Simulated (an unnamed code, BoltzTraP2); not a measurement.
## BAs: deformation potentials from strained cells

Aim: how do the band edges of BAs move and split under small strains? The cell was relaxed beforehand at this level; its volume lies 2.0 % over that of the starting entry.

Method: DFT PBE, scalar-relativistic, plane waves, PAW, in the unnamed code.

The experiments to compare with:

“Thermal expansion coefficients of high thermal conducting BAs and BP materials” (2019, arxiv:1906.04101) reports for BAs, zinc blende, by single-crystal XRD (Mo K-alpha) (CVT-grown single crystal, 100 K): lattice constant a (cubic a at 100 K) 4.7741 ± 0.0015 Å.

For BAs, zinc blende (single crystal grown by chemical vapor transport, 300 K), “Basic Physical Properties of Cubic Boron Arsenide” (2019, arxiv:1911.11281) gives, by UV-visible absorption: band gap (indirect optical gap from absorption edge) 1.82 eV [room-temperature optical absorption edge, not a zero-temperature fundamental gap].

**1. The starting structure**

Symmetry: F-43m, No. 216, cubic system. Conventional cell: a = 4.809 Å, b = 4.809 Å, c = 4.809 Å, α = 90.00°, β = 90.00°, γ = 90.00°. B has 4 As at 2.08 Å nearest. Nearest to As lie 4 B at 2.08 Å. Farther neighbours are not listed.

**2. Tight relaxation**

The runs that follow take small differences, which need a base closer to rest than an ordinary relaxation gives.

input.yaml

```yaml
crystal:
  lattice:
    - [0.0, 2.4044111616, 2.4044111616]
    - [2.4044111616, 0.0, 2.4044111616]
    - [2.4044111616, 2.4044111616, 0.0]
  atoms:
    - { symbol: B, position: [0.0, 0.0, 0.0] }
    - { symbol: As, position: [0.75, 0.75, 0.75] }
kpoints:
  mp_grid: { grid: [10, 10, 10] }
hamiltonian:
  xc: pbe
scf:
  occupations: { method: fixed }
output:
  forces: true
  stress: true
  eigenvalues: true
relax:
  adjacent_minimum: "off"
  f_tol: 0.001
  max_steps: 60
  cell: { stress_tol: 0.01 }
```

On the command line:

```console
dft run input.yaml --threads 2 --pin off --max-ram 5120MiB --backend cpu --events-out ev --progress --plain --runs-dir out
```

Numbers of over 12 decimals in the logs are rounded to 6 here.

Log:

```text
Engine: dft, x86_64-unknown-linux-gnu
Pseudopotentials: kind: paw
Pseudopotential: B, paw, valence charge 3, recommended cutoff 420 eV (normal), B.paw
Pseudopotential: As, paw, valence charge 15, recommended cutoff 420 eV (normal), As.paw
Functional definition: PBE
  parameter kappa = 0.804
  parameter beta = 0.066725
  exchange = pbe_x(kappa = kappa, mu = beta*pi^2/3)
[...]
--- Relaxed structure (3 steps of the walk, 3 accepted, 2 SCFs on fresh bases) ---
  F+E_penalty+E_count = -5012.10499191 eV   max|allowed force component| = 8.719e-17 eV/Å   (the final SCF, on the basis selected at the relaxed cell)
  cell:  # Å, volume = 27.8088 Å³
    - [0, 2.404644, 2.404644]
    - [2.404644, 0, 2.404644]
    - [2.404644, 2.404644, 0]
  atoms:
    - { symbol: B, position: [0, 0, 0] }
    - { symbol: As, position: [0.75, 0.75, 0.75] }
[key lines of the parts left out:]
SCF converged after 3 iterations
Free energy (F): -5012.104992 eV
Fermi energy:    10.805873 eV
P = ⅓ Tr σ = 0.0002 GPa (0.002 kbar)
```

The job ended after 1.8 s (2 threads of AMD EPYC 9R45, shared host; peak memory 0.38 GiB; 3.4 s of CPU time).

Little changed from the start: no atom moved by 0.005 Å and no cell edge by 0.1 %.

Numbers from this step:

```yaml
free_energy: -5012.1050 eV
pressure: 1.63e-4 GPa
energy_per_atom: -2506.0525 eV
volume_per_atom: 13.90 Å³
vbm_k: 0, 0, 0
cbm_k: 0, 0.4, 0.4
gap_on_the_ground_state_mesh: 1.204 eV
direct_gap_on_the_ground_state_mesh: 3.256 eV
```

**3. Effective masses**

Central differences along 13 directions give the curvature at each extremum. Two step lengths are used, which the caption names.

input.yaml

```yaml
crystal:
  lattice:
    - [0.0, 2.4046442926, 2.4046442926]
    - [2.4046442926, 0.0, 2.4046442926]
    - [2.4046442926, 2.4046442926, 0.0]
  atoms:
    - { symbol: B, position: [0.0, 0.0, 0.0] }
    - { symbol: As, position: [0.75, 0.75, 0.75] }
kpoints:
  mp_grid: { grid: [10, 10, 10] }
hamiltonian:
  xc: pbe
scf:
  occupations: { method: gaussian, width: 0.01 }
  n_extra_bands: 8
output:
  eigenvalues: true
  eigenstates:
    kpoints:
      - [0.0, 0.397960104, 0.397960104]
      - [0.0, 0.401021792, 0.401021792]
      - [0.003061688, 0.397960104, 0.401021792]
      - [0.003061688, 0.401021792, 0.397960104]
      - [0.00216494, 0.400125044, 0.402289985]
      - [-0.00216494, 0.400125044, 0.397960104]
      - [0.00216494, 0.402289985, 0.400125044]
      - [-0.00216494, 0.397960104, 0.400125044]
      [... 98 more points cut here ...]
checkpoint:
  read: start.run
  write: ck
  compress: false
  write_wavefunctions: false
  write_every: 100000
```

Log:

```text
Warning: checkpoint.read: basis.xc_grid differs: saved 2, current 1 (points along each axis for each point of the dense box; where the key is left out runs that use forces, runs that use the stress, dielectric runs by a finite field, finite-displacement phonons, runs of phonons.displacement_patterns under a GGA or a meta-GGA, phonons by method: dfpt, dielectric runs by the response, runs on support functions, runs on [...]
[...]
--- Band table (eV; the first three rows and the last of 47) ---
  k-point 0: bands = [... 5 lower, -4.4148, 10.8059, 10.8059, 10.8059, 14.0618, 14.0618, 14.0618, 15.2243, ... 4 higher]
  k-point 1: bands = [... 5 lower, -4.2536, 9.4226, 10.5118, 10.5118, 14.1613, 14.4506, 14.4506, 16.1499, ... 4 higher]
  k-point 2: bands = [... 5 lower, -3.7785, 7.0923, 9.9493, 9.9493, 13.9136, 15.1582, 15.1582, 17.8232, ... 4 higher]
  k-point 46: bands = [... 5 lower, -0.2033, 2.7907, 5.5719, 5.8230, 15.3284, 15.6135, 18.5174, 18.6538, ... 4 higher]
[key lines of the parts left out:]
SCF converged after 6 iterations
Free energy (F): -5012.104991 eV
Fermi energy:    11.408025 eV
```

Run time: 0.83 s. Hardware: 2 threads; peak memory 0.35 GiB.

Numbers from this step:

```yaml
gap: 1.204 eV
least_direct_gap_at_the_extrema: 3.256 eV
```

Principal masses from central differences at 0.008 and 0.03 1/Å; none where several bands meet, where no mass tensor could be fitted or where the gap at the point is too small for a parabola. Band extrema:

```csv
band,point,k1,k2,k3,valleys in the zone,degeneracy,E - E_VBM (eV),direct gap there (eV),m1 (m_e),m2 (m_e),m3 (m_e),DOS mass of one valley (m_e),conductivity mass (m_e),non-parabolicity (1/eV)
conduction,Γ-X 0.80,0,0.398,0.398,6,1,1.204,4.965,0.216,0.216,1.09,0.371,0.295,-
valence,Γ,0,0,0,1,3,0,3.256,-,-,-,-,-,-
```

The refined gap is 1.204 eV, within a few meV of the value on the ground-state mesh. The valence top is threefold here, which spin–orbit coupling would split.

**4. Strained cell: uniform, +0.5 %**

Uniform scaling of the cell gives the volume potentials and the stiffness against it.

The cell differs from the one that the last finished run ended in (a 3.401 → 3.418 Å, b 3.401 → 3.418 Å, c 3.401 → 3.418 Å).

input.yaml

```yaml
crystal:
  lattice:
    - [0.0, 2.4166675141, 2.4166675141]
    - [2.4166675141, 0.0, 2.4166675141]
    - [2.4166675141, 2.4166675141, 0.0]
  atoms:
    - { symbol: B, position: [0.0, 0.0, 0.0] }
    - { symbol: As, position: [0.75, 0.75, 0.75] }
kpoints:
  mp_grid: { grid: [8, 8, 8] }
hamiltonian:
  xc: pbe
scf:
  occupations: { method: gaussian, width: 0.01 }
  n_extra_bands: 8
output:
  forces: true
  stress: true
  eigenvalues: true
  eigenstates:
    kpoints:
      - [0.0, 0.397960104, 0.397960104]
      - [0.397960104, 0.0, 0.397960104]
      - [0.397960104, 0.397960104, 0.0]
      - [0.0, 0.0, 0.0]
  write_potential: true
  volumetric_format: npy
```

Log:

```text
[...]
Crystal: 2 atoms, lattice volume = 28.228 Å³
Basis set: ecut = 420 eV, 537 PW (Γ), exchange–correlation on 48×48×48 points (8 copies of the dense FFT grid, shifted against one another)
Bands: 17, of which v1, the nominal top of the filled ones, is band 9 counted from 1 (8 counted from 0)
Symmetry: 24 space group operations
[...]
k-points: 29 of 512 (time reversal used)
[...]
k-point 0: bands = [... 5 lower, -4.5142, 10.5736, 10.5736, 10.5736, 13.8110, 13.8110, 13.8110, 14.8054, ... 4 higher]
  k-point 1: bands = [... 5 lower, -4.2664, 8.6409, 10.1532, 10.1532, 13.8249, 14.3673, 14.3673, 16.1940, ... 4 higher]
  k-point 2: bands = [... 5 lower, -3.5466, 5.7476, 9.4664, 9.4664, 13.4537, 15.1552, 15.1552, 18.2260, ... 4 higher]
  k-point 28: bands = [... 5 lower, -0.3711, 2.6801, 5.3040, 5.5905, 15.8302, 16.3238, 17.3124, 17.4015, ... 4 higher]
[key lines of the parts left out:]
SCF converged after 6 iterations
Free energy (F): -5012.100277 eV
Fermi energy:    11.188592 eV
P = ⅓ Tr σ = -1.9092 GPa (-19.092 kbar)
```

The job ended after 0.4 s (2 threads; peak memory 0.36 GiB).

From the run's Fermi level; bands 1 to 9 are filled. Levels at the listed points:

```csv
k1,k2,k3,band 7 (eV),band 8 (eV),band 9 (eV),band 10 (eV),band 11 (eV),band 12 (eV)
0,0.398,0.398,-7.768,-4.318,-4.318,0.6035,1.693,9.479
0.398,0,0.398,-7.768,-4.318,-4.318,0.6035,1.693,9.479
0.398,0.398,0,-7.768,-4.318,-4.318,0.6035,1.693,9.479
0,0,0,-0.615,-0.615,-0.615,2.622,2.622,2.622
```

The pressure is -1.91 GPa.

The run ends at a pressure of -1.91 GPa.

**5. Strained cell: uniform, -0.5 %**

The same strain reversed: the difference of the two runs gives the linear term.

The cell differs from the one that the last finished run ended in (a 3.418 → 3.384 Å, b 3.418 → 3.384 Å, c 3.418 → 3.384 Å).

Changes to input.yaml since step 4:

```diff
@@ -2,5 +2,5 @@
   lattice:
-    - [0.0, 2.4166675141, 2.4166675141]
-    - [2.4166675141, 0.0, 2.4166675141]
-    - [2.4166675141, 2.4166675141, 0.0]
+    - [0.0, 2.3926210712, 2.3926210712]
+    - [2.3926210712, 0.0, 2.3926210712]
+    - [2.3926210712, 2.3926210712, 0.0]
   atoms:
```

Log:

```text
[...]
Crystal: 2 atoms, lattice volume = 27.394 Å³
Basis set: ecut = 420 eV, 531 PW (Γ), exchange–correlation on 48×48×48 points (8 copies of the dense FFT grid, shifted against one another)
Bands: 17, of which v1, the nominal top of the filled ones, is band 9 counted from 1 (8 counted from 0)
Symmetry: 24 space group operations
[...]
k-points: 29 of 512 (time reversal used)
[...]
k-point 0: bands = [... 5 lower, -4.3123, 11.0443, 11.0443, 11.0443, 14.3184, 14.3184, 14.3184, 15.6523, ... 4 higher]
  k-point 1: bands = [... 5 lower, -4.0574, 9.0852, 10.6092, 10.6092, 14.4188, 14.8926, 14.8926, 16.9483, ... 4 higher]
  k-point 2: bands = [... 5 lower, -3.3156, 6.1260, 9.9026, 9.9026, 14.0816, 15.6922, 15.6922, 18.9118, ... 4 higher]
  k-point 28: bands = [... 5 lower, -0.0007, 3.0156, 5.5947, 5.8881, 16.3088, 16.9574, 17.8490, 18.0593, ... 4 higher]
[key lines of the parts left out:]
SCF converged after 6 iterations
Free energy (F): -5012.100230 eV
Fermi energy:    11.645316 eV
P = ⅓ Tr σ = 2.0382 GPa (20.382 kbar)
```

It took 0.41 s on 2 threads; peak memory 0.35 GiB.

From the run's Fermi level; bands 1 to 9 are filled. Levels at the listed points:

```csv
k1,k2,k3,band 7 (eV),band 8 (eV),band 9 (eV),band 10 (eV),band 11 (eV),band 12 (eV)
0,0.398,0.398,-7.859,-4.421,-4.421,0.588,1.688,9.741
0.398,0,0.398,-7.859,-4.421,-4.421,0.588,1.688,9.741
0.398,0.398,0,-7.859,-4.421,-4.421,0.588,1.688,9.741
0,0,0,-0.601,-0.601,-0.601,2.673,2.673,2.673
```

The pressure is 2.04 GPa.

The run ends at a pressure of 2.04 GPa.

**6. Strained cell: along z, +0.5 %**

A stretch along z lowers the symmetry: it can split degenerate edges and shift valleys on the z axis against those on x and y.

The cell differs from the one that the last finished run ended in (a 3.384 → 3.409 Å, b 3.384 → 3.409 Å, c 3.384 → 3.401 Å).

Changes to input.yaml since step 5:

```diff
@@ -2,5 +2,5 @@
   lattice:
-    - [0.0, 2.3926210712, 2.3926210712]
-    - [2.3926210712, 0.0, 2.3926210712]
-    - [2.3926210712, 2.3926210712, 0.0]
+    - [0.0, 2.4046442926, 2.4166675141]
+    - [2.4046442926, 0.0, 2.4166675141]
+    - [2.4046442926, 2.4046442926, 0.0]
   atoms:
```

Log:

```text
[...]
Crystal: 2 atoms, lattice volume = 27.948 Å³
Basis set: ecut = 420 eV, 537 PW (Γ), exchange–correlation on 48×48×48 points (8 copies of the dense FFT grid, shifted against one another)
Bands: 17, of which v1, the nominal top of the filled ones, is band 9 counted from 1 (8 counted from 0)
Symmetry: 8 space group operations
[...]
k-points: 59 of 512 (time reversal used)
[...]
k-point 0: bands = [... 5 lower, -4.4476, 10.6968, 10.7447, 10.7447, 13.9676, 13.9676, 13.9998, 15.0845, ... 4 higher]
  k-point 1: bands = [... 5 lower, -4.1975, 8.7874, 10.2857, 10.3214, 14.0207, 14.5323, 14.5495, 16.4417, ... 4 higher]
  k-point 2: bands = [... 5 lower, -3.4704, 5.8725, 9.5875, 9.6329, 13.6600, 15.3300, 15.3354, 18.4528, ... 4 higher]
  k-point 58: bands = [... 5 lower, -0.4219, 2.3224, 6.7887, 6.7887, 12.2354, 12.2408, 21.8752, 21.8752, ... 4 higher]
[key lines of the parts left out:]
SCF converged after 6 iterations
Free energy (F): -5012.102241 eV
Fermi energy:    11.336542 eV
P = ⅓ Tr σ = -0.6508 GPa (-6.508 kbar)
```

It took 0.61 s on 2 threads; peak memory 0.38 GiB; 1.1 s of CPU time.

From the run's Fermi level; bands 1 to 9 are filled. Levels at the listed points:

```csv
k1,k2,k3,band 7 (eV),band 8 (eV),band 9 (eV),band 10 (eV),band 11 (eV),band 12 (eV)
0,0.398,0.398,-7.781,-4.369,-4.359,0.5799,1.68,9.514
0.398,0,0.398,-7.781,-4.369,-4.359,0.5799,1.68,9.514
0.398,0.398,0,-7.826,-4.319,-4.319,0.6435,1.723,9.566
0,0,0,-0.6398,-0.5918,-0.5918,2.631,2.631,2.663
```

At this level the gap is 1.18 eV on the k-mesh of the self-consistent run, which can miss the band edges.

**7. Strained cell: along z, -0.5 %**

The opposite sign, so that central differences cancel the even orders.

The cell differs from the one that the last finished run ended in (a 3.409 → 3.392 Å, b 3.409 → 3.392 Å, γ 59.8 → 60.2°).

Changes to input.yaml since step 6:

```diff
@@ -2,4 +2,4 @@
   lattice:
-    - [0.0, 2.4046442926, 2.4166675141]
-    - [2.4046442926, 0.0, 2.4166675141]
+    - [0.0, 2.4046442926, 2.3926210712]
+    - [2.4046442926, 0.0, 2.3926210712]
     - [2.4046442926, 2.4046442926, 0.0]
```

Log:

```text
[...]
Crystal: 2 atoms, lattice volume = 27.670 Å³
Basis set: ecut = 420 eV, 535 PW (Γ), exchange–correlation on 48×48×48 points (8 copies of the dense FFT grid, shifted against one another)
Bands: 17, of which v1, the nominal top of the filled ones, is band 9 counted from 1 (8 counted from 0)
Symmetry: 8 space group operations
[...]
k-points: 59 of 512 (time reversal used)
[...]
k-point 0: bands = [... 5 lower, -4.3803, 10.8696, 10.8696, 10.9176, 14.1259, 14.1583, 14.1583, 15.3668, ... 4 higher]
  k-point 1: bands = [... 5 lower, -4.1278, 8.9356, 10.4375, 10.4735, 14.2186, 14.7083, 14.7239, 16.6931, ... 4 higher]
  k-point 2: bands = [... 5 lower, -3.3934, 5.9986, 9.7327, 9.7784, 13.8693, 15.5080, 15.5152, 18.6814, ... 4 higher]
  k-point 58: bands = [... 5 lower, -0.2507, 2.4772, 6.8426, 6.8426, 12.3052, 12.3068, 22.1357, 22.1357, ... 4 higher]
[key lines of the parts left out:]
SCF converged after 6 iterations
Free energy (F): -5012.102235 eV
Fermi energy:    11.485868 eV
P = ⅓ Tr σ = 0.6644 GPa (6.644 kbar)
```

The job ended after 0.61 s (2 threads; peak memory 0.37 GiB).

From the run's Fermi level; bands 1 to 9 are filled. Levels at the listed points:

```csv
k1,k2,k3,band 7 (eV),band 8 (eV),band 9 (eV),band 10 (eV),band 11 (eV),band 12 (eV)
0,0.398,0.398,-7.839,-4.37,-4.361,0.6204,1.71,9.602
0.398,0,0.398,-7.839,-4.37,-4.361,0.6204,1.71,9.602
0.398,0.398,0,-7.792,-4.41,-4.41,0.5557,1.667,9.659
0,0,0,-0.6163,-0.6163,-0.5683,2.64,2.672,2.672
```

The run ends at a pressure of 0.66 GPa.

**8. Strained cell: shear along [111], +0.5 %**

A shear along [111] gives the trigonal potential and C44. The ions follow it, since the sublattices can shift against each other.

The cell differs from the one that the last finished run ended in (a 3.392 → 3.418 Å, b 3.392 → 3.418 Å, c 3.401 → 3.418 Å, α 59.9 → 59.3°, β 59.9 → 59.3°, γ 60.2 → 59.3°).

input.yaml, the sections that differ from step 7:

```yaml
crystal:
  lattice:
    - [0.0240464429, 2.4166675141, 2.4166675141]
    - [2.4166675141, 0.0240464429, 2.4166675141]
    - [2.4166675141, 2.4166675141, 0.0240464429]
  atoms:
    - { symbol: B, position: [0.0, 0.0, 0.0] }
    - { symbol: As, position: [0.75, 0.75, 0.75] }
relax:
  adjacent_minimum: "off"
  f_tol: 0.002
  max_steps: 30
# kpoints, hamiltonian, scf, output: as in step 7
```

Log:

```text
[...]
k-point 64: bands = [... 5 lower, -1.7205, 2.1658, 9.1210, 9.1210, 13.5759, 15.6565, 15.6565, 19.7270, ... 4 higher]
--- Relaxed structure (3 steps of the walk, 3 accepted, 0 SCFs on fresh bases) ---
  F+E_penalty+E_count = -5012.09906007 eV   max|allowed force component| = 9.161e-5 eV/Å
  atoms:
    - { symbol: B, position: [-0.000400218, -0.000400218, -0.000400218] }
    - { symbol: As, position: [0.750400, 0.750400, 0.750400] }
[key lines of the parts left out:]
SCF converged after 6 iterations
Free energy (F): -5012.099060 eV
Fermi energy:    11.431774 eV
P = ⅓ Tr σ = 0.0309 GPa (0.309 kbar)
```

Wall time 1.5 s (2 threads); peak memory 0.4 GiB; 2.8 s of CPU time.

From the run's Fermi level; bands 1 to 9 are filled. Levels at the listed points:

```csv
k1,k2,k3,band 7 (eV),band 8 (eV),band 9 (eV),band 10 (eV),band 11 (eV),band 12 (eV)
0,0.398,0.398,-7.829,-4.456,-4.311,0.5723,1.685,9.578
0.398,0,0.398,-7.829,-4.456,-4.311,0.5723,1.685,9.578
0.398,0.398,0,-7.829,-4.456,-4.311,0.5723,1.685,9.578
0,0,0,-0.6994,-0.5865,-0.5865,2.446,2.709,2.709
```

(Part 1 of 2 ends here.)

[Launcher and loader lines and one remark on files are left out of these logs.]

[Logs are printed without paths, hosts, clocks, repeated set-up lines and the standing remarks that a program may print on its own settings, such as how far it seeks lower states.]

[Hosts, paths, dates, database ids (printed as entryN), source tags and the programs' standing remarks are cut or masked in the printed files.]
